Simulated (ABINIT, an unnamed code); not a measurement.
**MoSe2 (P6_3/mmc): bands and cutoff in G0W0 with ABINIT**

Aim: raise bands and screening cutoff together for MoSe2 (P6_3/mmc) and follow gap and time.

Main program and level: ABINIT 10.8.3; PBE and many-body steps on it, plane waves.

The database entry behind the starting cell has ideal inner coordinates that were not refined, so it need not match the best structure at ambient conditions.

### 1. The starting structure

It takes space group P6_3/mmc (No. 194, hexagonal). Conventional cell: a = 3.288 Å, b = 3.288 Å, c = 12.900 Å, α = 90.00°, β = 90.00°, γ = 120.00°. Nearest to Mo lie 6 Se at 2.49 Å. Nearest to Se lie 3 Mo at 2.49 Å. Farther neighbours and most contacts between anions are not listed.

The cell and positions come from the Crystallography Open Database and are kept as given unless a step says otherwise.

### 2. Empty states on the mesh, 3×3×1 mesh, 299 bands

This step: ABINIT 10.8.3; DFT, PBE, plane waves, norm-conserving pseudopotentials.

The sums over transitions need many empty states on a uniform mesh; this step solves for them.

File run.abi:

```
acell 3*1.0 Angstrom
rprim 
  3.287999999975 0.000000000006 0.000000000000
  -1.643999999993 2.847491527619 0.000000000000
  0.000000000000 0.000000000000 12.900000000000
ntypat 2
znucl 42 34
natom 6
typat 1 1 2 2 2 2
xred 
  0.333333333333 0.666666666667 0.250000000000
  0.666666666667 0.333333333333 0.750000000000
  0.333333333333 0.666666666667 0.625000000000
  0.666666666667 0.333333333333 0.125000000000
  0.333333333333 0.666666666667 0.875000000000
  0.666666666667 0.333333333333 0.375000000000
pp_dirpath "pseudos"
pseudos "Mo.upf, Se.upf"
ecut 48
ngkpt 3 3 1
nshiftk 1
shiftk 0 0 0
kptopt 1
chksymbreak 0
iscf -2
irdden 1
istwfk *1
nband 299
nbdbuf 26
tolwfr 1e-09
nstep 60
prtvol 0
indata_prefix "in"
outdata_prefix "out"
tmpdata_prefix "tmp"
```

Launch:

```console
$ OMP_NUM_THREADS=1 mpirun -n 3 abinit run.abi > log
```

Numbers of over 12 decimals in the logs are rounded to 6 here.

The log of the run:

```text
.Version 10.8.3 of ABINIT. v10.8.2 released Aug 2026.

 Symmetries : space group P6_3/m m c (#194); Bravais hP (primitive hexag.)
[... echo of the input left out ...]
== DATASET  1 ==================================================================
-   mpi_nproc: 3, omp_nthreads: 1 (-1 if OMP is not activated)

--- !DatasetInfo
iteration_state: {dtset: 1, }
dimensions: {natom: 6, nkpt: 3, mband: 299, nsppol: 1, nspinor: 1, nspden: 1, mpw: 12966, }
cutoff_energies: {ecut:  48.0, pawecutdg:  -1.0, }
[...]
3.05247    3.05633    3.05633    3.06458    3.06458    3.07495    3.09185    3.09673
   3.09673    3.10367    3.14294    3.16540    3.16571    3.17838    3.19591    3.19713
   3.20187    3.20879    3.21305
 prteigrs : prtvol=0 or 1, do not print more k-points.

== END DATASET(S) ==============================================================
================================================================================

 -outvars: echo values of variables after computation  --------
            nband         299
             nkpt           3
          spgroup         194
 [... the other variables as echoed above ...]

 Calculation completed.
```

The job ended after 3.9 min (3 MPI ranks of Arm Neoverse V1, shared host; peak memory 0.5 GiB).

This step gave:

```yaml
gap: 0.8933 eV
k_of_the_valence_top: 0, 0, 0
k_of_the_conduction_bottom: 0.3333, 0.3333, 0
least_direct_gap: 1.376 eV
k_points_computed: 3
lowest_point_of_the_top_converged_band_above_the_valence_top: 71.0868 eV
```

On this mesh the gap is 0.893 eV.

The density comes from a self-consistent run that is not shown.

### 3. Screening, 3×3×1 mesh, 88 bands, screening to 59.9 eV

The RPA dielectric matrix is built and inverted for each q.

This step: RPA screening on PBE, plane waves, norm-conserving pseudopotentials.

Edit run.abi of step 2 so:

```diff
@@ -24,10 +24,11 @@
 chksymbreak 0
-iscf -2
-irdden 1
 istwfk *1
-nband 299
-nbdbuf 26
-tolwfr 1e-09
-nstep 60
-prtvol 0
+occopt 1
+irdwfk 1
+optdriver 3
+nband 88
+ecuteps 2.2
+inclvkb 2
+awtr 1
+symchi 1
 indata_prefix "in"
```

Launch:

```console
$ OMP_NUM_THREADS=1 mpirun -n 4 abinit run.abi > log
```

The log of the run:

```text
.Version 10.8.3 of ABINIT. v10.8.2 released Aug 2026.

 Symmetries : space group P6_3/m m c (#194); Bravais hP (primitive hexag.)
[... echo of the input left out ...]
== DATASET  1 ==================================================================
-   mpi_nproc: 4, omp_nthreads: 1 (-1 if OMP is not activated)

--- !DatasetInfo
iteration_state: {dtset: 1, }
dimensions: {natom: 6, nkpt: 3, mband: 88, nsppol: 1, nspinor: 1, nspden: 1, mpw: 12966, }
cutoff_energies: {ecut:  48.0, pawecutdg:  -1.0, }
electrons: {nelect:   1.24000000E+02, charge:   0.00000000E+00, occopt:   1.00000000E+00, tsmear:   1.00000000E-02, }

 SCREENING: Calculation of the susceptibility and dielectric matrices

 Based on a program developped by R.W. Godby, V. Olevano, G. Onida, and L. Reining.
 Incorporated in ABINIT by V. Olevano, G.-M. Rignanese, and M. Torrent.
.Using double precision arithmetic ; gwpc =  8

[... cell and pseudopotentials left out ...]
--------------------------------------------------------------------------------

 ==== K-mesh for the wavefunctions ====
 Number of points in the irreducible wedge :     3
[... list of points left out ...]
 Together with 24 symmetry operations and time-reversal symmetry
 yields     9 points in the full Brillouin Zone.

 ==== Q-mesh for the screening function ====
 Number of points in the irreducible wedge :     3
[... list of points left out ...]
 Together with 24 symmetry operations and time-reversal symmetry
 yields     9 points in the full Brillouin Zone.

 setmesh: FFT mesh size selected  =    24x   24x   96
          total number of points  =        55296

 vcoul_init : cutoff-mode = AUXILIARY_FUNCTION
 q-points for optical limit:   1
     1)      0.000010    0.000020    0.000030

- screening: taking advantage of time-reversal symmetry
- Maximum band index for partially occupied states nbvw = 62
- Remaining bands to be divided among processors   nbcw = 26
- Number of bands treated by each node ~6

 Number of electrons calculated from density =  124.0000; Expected =  124.0000
 average of density, n =  0.152139
 r_s =    1.1620
 omega_plasma =   37.6250 [eV]

 calculating chi0 at frequencies [eV] :
  1    0.000000E+00    0.000000E+00
  2    0.000000E+00    3.762497E+01

--------------------------------------------------------------------------------
  q-point number  1        q = ( 0.000000, 0.000000, 0.000000) [r.l.u.]
--------------------------------------------------------------------------------
[... chi0 elements left out ...]
 For q-point:  0.000010 0.000020 0.000030
  dielectric constant =  19.0784
  dielectric constant without local fields =  20.8756

  Average fulfillment of the sum rule on Im[epsilon] for q-point    1 :     25.58  [%]
[... wings left out ...]
  q-point number  2        q = ( 0.333333, 0.000000, 0.000000) [r.l.u.]
--------------------------------------------------------------------------------
[... chi0 elements left out ...]
  Average fulfillment of the sum rule on Im[epsilon] for q-point    2 :     20.05  [%]

 [... 1 further q-points ...]
```

Elapsed: 26 s, on 4 MPI ranks; peak memory 1.7 GiB.

This step gave:

| Item | Value |
| --- | --- |
| ε∞ with local fields, on this mesh, along the program's q direction | 19.08 |
| the same without local fields | 20.88 |
| plasma frequency | 37.62 eV |
| plane waves in the screening matrix | 125 |

Local fields lower ε∞ by 9 %. On a Γ-centred mesh this coarse the value itself is usually too large, while a short band sum pulls it down.

### 4. 88 bands, 59.9 eV

The self-energy is evaluated for the states that the input lists, and the levels follow from it, in one-shot runs by the linearised quasiparticle equation.

This step: G0W0 on PBE, plane waves, norm-conserving pseudopotentials.

Edit run.abi of step 3 so:

```diff
@@ -27,8 +27,17 @@
 irdwfk 1
-optdriver 3
+optdriver 4
 nband 88
+gwcalctyp 0
+ecutsigx 48
+symsigma 1
+nkptgw 2
+kptgw 
+  0.0000000000 0.0000000000 0.0000000000
+  0.3333333333 0.3333333333 0.0000000000
+bdgw 
+  61 64
+  61 64
 ecuteps 2.2
-inclvkb 2
-awtr 1
-symchi 1
+irdscr 1
+ppmodel 1
 indata_prefix "in"
```

The log of the run:

```text
.Version 10.8.3 of ABINIT. v10.8.2 released Aug 2026.

 Symmetries : space group P6_3/m m c (#194); Bravais hP (primitive hexag.)
[... echo of the input left out ...]
== DATASET  1 ==================================================================
-   mpi_nproc: 4, omp_nthreads: 1 (-1 if OMP is not activated)

--- !DatasetInfo
iteration_state: {dtset: 1, }
dimensions: {natom: 6, nkpt: 3, mband: 88, nsppol: 1, nspinor: 1, nspden: 1, mpw: 12966, }
cutoff_energies: {ecut:  48.0, pawecutdg:  -1.0, }
electrons: {nelect:   1.24000000E+02, charge:   0.00000000E+00, occopt:   1.00000000E+00, tsmear:   1.00000000E-02, }

 SIGMA: Calculation of the GW corrections

 Based on a program developped by R.W. Godby, V. Olevano, G. Onida, and L. Reining.
 Incorporated in ABINIT by V. Olevano, G.-M. Rignanese, and M. Torrent.
.Using double precision arithmetic ; gwpc =  8

[... cell and pseudopotentials left out ...]
--------------------------------------------------------------------------------

 ==== K-mesh for the wavefunctions ====
 Number of points in the irreducible wedge :     3
[... list of points left out ...]
 Together with 24 symmetry operations and time-reversal symmetry
 yields     9 points in the full Brillouin Zone.

 ==== Q-mesh for screening function ====
 Number of points in the irreducible wedge :     3
[... list of points left out ...]
 Together with 24 symmetry operations and time-reversal symmetry
 yields     9 points in the full Brillouin Zone.

 vcoul_init : cutoff-mode = AUXILIARY_FUNCTION
 q-points for optical limit:   1
     1)      0.000010    0.000020    0.000030
 setmesh: FFT mesh size selected  =    36x   36x  160
          total number of points  =       207360

 Number of electrons calculated from density =  124.0000; Expected =  124.0000
 average of density, n =  0.152139
 r_s =    1.1620
 omega_plasma =   37.6250 [eV]

 === KS Band Gaps ===
  >>>> For spin  1
   Minimum direct gap =   1.3759 [eV], located at k-point      :   0.3333  0.3333  0.0000
   Fundamental gap    =   0.8933 [eV], Top of valence bands at :   0.0000  0.0000  0.0000
                                       Bottom of conduction at :   0.3333  0.3333  0.0000
 SIGMA fundamental parameters:
 PLASMON POLE MODEL  1
 number of plane-waves for SigmaX                12965
 number of plane-waves for SigmaC and W            125
 number of plane-waves for wavefunctions         12965
 number of bands                                    88
 number of independent spin polarizations            1
 number of spinorial components                      1
 number of k-points in IBZ                           3
 number of q-points in IBZ                           3
 number of symmetry operations                      24
 number of k-points in BZ                            9
 number of q-points in BZ                            9
 number of frequencies for dSigma/dE                 9
 frequency step for dSigma/dE [eV]                0.25
 number of omega for Sigma on real axis              0
 max omega for Sigma on real axis  [eV]           0.00
 zcut for avoiding poles [eV]                     0.10

 EPSILON^-1 parameters (SCR file):
 dimension of the eps^-1 matrix on file            125
 dimension of the eps^-1 matrix used               125
 number of plane-waves for wavefunctions         12965
 number of bands                                    88
 number of q-points in IBZ                           3
 number of frequencies                               2
 number of real frequencies                          1
 number of imag frequencies                          1

 matrix elements of self-energy operator (all in [eV])

 Perturbative Calculation

--- !SelfEnergy_ee
iteration_state: {dtset: 1, }
kpoint     : [   0.000,    0.000,    0.000, ]
spin       : 1
KS_gap     :    2.414
QP_gap     :    3.020
Delta_QP_KS:    0.606
data: !SigmaeeData |
     Band     E0 <VxcDFT>   SigX SigC(E0)      Z dSigC/dE  Sig(E)    E-E0       E
       61   8.363 -14.845 -17.268   3.236   0.805  -0.242 -14.190   0.654   9.018
       62   9.239 -16.940 -17.760   2.137   0.786  -0.272 -15.905   1.035  10.273
       63  11.653 -16.438 -11.846  -2.543   0.800  -0.250 -14.798   1.640  13.294
       64  11.653 -16.438 -11.846  -2.543   0.800  -0.250 -14.798   1.640  13.294

--- !SelfEnergy_ee
iteration_state: {dtset: 1, }
kpoint     : [   0.333,    0.333,    0.000, ]
spin       : 1
KS_gap     :    1.376
QP_gap     :    1.939
Delta_QP_KS:    0.563
data: !SigmaeeData |
     Band     E0 <VxcDFT>   SigX SigC(E0)      Z dSigC/dE  Sig(E)    E-E0       E
       61   8.583 -16.294 -17.494   2.388   0.783  -0.278 -15.365   0.929   9.512
       62   8.756 -16.800 -17.932   2.407   0.782  -0.278 -15.802   0.997   9.753
       63  10.132 -17.558 -12.754  -2.801   0.779  -0.284 -15.998   1.560  11.692
       64  10.132 -17.558 -12.754  -2.801   0.779  -0.284 -15.998   1.560  11.692

== END DATASET(S) ==============================================================
================================================================================

 -outvars: echo values of variables after computation  --------
           etotal      0.0000000000E+00
            nband          88
             nkpt           3
          spgroup         194
 [... the other variables as echoed above ...]

 Calculation completed.
```

Elapsed: 8.8 s, on 4 MPI ranks; peak memory 1.4 GiB; 35 s of CPU time.

This step gave:

| Property | Result |
| --- | --- |
| G0W0 gap on the points computed | 1.419 eV |
| starting gap on the mesh | 0.8933 eV |
| k of the valence top | 0, 0, 0 |
| k of the conduction bottom | 0.3333, 0.3333, 0 |
| Z at the valence top | 0.786 |
| Z at the conduction bottom | 0.779 |
| least direct G0W0 gap on the computed points | 1.939 eV |

The gap on the mesh goes from 0.89 eV to 1.42 eV, a correction of +0.53 eV.

### 5. Screening, 3×3×1 mesh, 148 bands, screening to 114.3 eV

This step: RPA screening on PBE, plane waves, norm-conserving pseudopotentials.

Edit run.abi of step 4 so:

```diff
@@ -27,17 +27,8 @@
 irdwfk 1
-optdriver 4
-nband 88
-gwcalctyp 0
-ecutsigx 48
-symsigma 1
-nkptgw 2
-kptgw 
-  0.0000000000 0.0000000000 0.0000000000
-  0.3333333333 0.3333333333 0.0000000000
-bdgw 
-  61 64
-  61 64
-ecuteps 2.2
-irdscr 1
-ppmodel 1
+optdriver 3
+nband 148
+ecuteps 4.2
+inclvkb 2
+awtr 1
+symchi 1
 indata_prefix "in"
```

The log of the run:

```text
.Version 10.8.3 of ABINIT. v10.8.2 released Aug 2026.

 Symmetries : space group P6_3/m m c (#194); Bravais hP (primitive hexag.)
[... echo of the input left out ...]
== DATASET  1 ==================================================================
-   mpi_nproc: 4, omp_nthreads: 1 (-1 if OMP is not activated)

--- !DatasetInfo
iteration_state: {dtset: 1, }
dimensions: {natom: 6, nkpt: 3, mband: 148, nsppol: 1, nspinor: 1, nspden: 1, mpw: 12966, }
cutoff_energies: {ecut:  48.0, pawecutdg:  -1.0, }
electrons: {nelect:   1.24000000E+02, charge:   0.00000000E+00, occopt:   1.00000000E+00, tsmear:   1.00000000E-02, }

 SCREENING: Calculation of the susceptibility and dielectric matrices

 Based on a program developped by R.W. Godby, V. Olevano, G. Onida, and L. Reining.
 Incorporated in ABINIT by V. Olevano, G.-M. Rignanese, and M. Torrent.
.Using double precision arithmetic ; gwpc =  8

[... cell and pseudopotentials left out ...]
--------------------------------------------------------------------------------

 ==== K-mesh for the wavefunctions ====
 Number of points in the irreducible wedge :     3
[... list of points left out ...]
 Together with 24 symmetry operations and time-reversal symmetry
 yields     9 points in the full Brillouin Zone.

 ==== Q-mesh for the screening function ====
 Number of points in the irreducible wedge :     3
[... list of points left out ...]
 Together with 24 symmetry operations and time-reversal symmetry
 yields     9 points in the full Brillouin Zone.

 setmesh: FFT mesh size selected  =    24x   24x  100
          total number of points  =        57600

 vcoul_init : cutoff-mode = AUXILIARY_FUNCTION
 q-points for optical limit:   1
     1)      0.000010    0.000020    0.000030

- screening: taking advantage of time-reversal symmetry
- Maximum band index for partially occupied states nbvw = 62
- Remaining bands to be divided among processors   nbcw = 86
- Number of bands treated by each node ~21

 Number of electrons calculated from density =  124.0000; Expected =  124.0000
 average of density, n =  0.152139
 r_s =    1.1620
 omega_plasma =   37.6250 [eV]

 calculating chi0 at frequencies [eV] :
  1    0.000000E+00    0.000000E+00
  2    0.000000E+00    3.762497E+01

--------------------------------------------------------------------------------
  q-point number  1        q = ( 0.000000, 0.000000, 0.000000) [r.l.u.]
--------------------------------------------------------------------------------
[... chi0 elements left out ...]
 For q-point:  0.000010 0.000020 0.000030
  dielectric constant =  18.6494
  dielectric constant without local fields =  21.0088

  Average fulfillment of the sum rule on Im[epsilon] for q-point    1 :     35.21  [%]
[... wings left out ...]
  q-point number  2        q = ( 0.333333, 0.000000, 0.000000) [r.l.u.]
--------------------------------------------------------------------------------
[... chi0 elements left out ...]
  Average fulfillment of the sum rule on Im[epsilon] for q-point    2 :     33.03  [%]

 [... 1 further q-points ...]
```

Run time: 72 s. Hardware: 4 MPI ranks; peak memory 1.8 GiB.

This step gave:

```
ε∞ with local fields, on this mesh, along the program's q direction : 18.65
the same without local fields                                       : 21.01
plasma frequency                                                    : 37.62 eV
plane waves in the screening matrix                                 : 329
```

(Part 1 of 2 ends here.)

[Paths, hosts, dates, memory and timing lines, banners, echoed tables and standing remarks are left out of the program output.]

[Logs are printed without paths, hosts, clocks, repeated set-up lines and the standing remarks that a program may print on its own settings, such as how far it seeks lower states.]

[Runs of the session that timed out or met a known fault of the program may be left out.]

[Hosts, paths, dates, database ids (printed as entryN), source tags and the programs' standing remarks are cut or masked in the printed files.]

[G0W0 gaps are taken among the corrected bands and points alone; a level outside them can change the order at an edge.]

[Where the unnamed code stands beside ABINIT at settings called matched, ABINIT's density can come from a denser mesh and the files from another edition; pairs whose starting gaps differed by over 0.03 eV were left out, so agreement reads better than it is.]
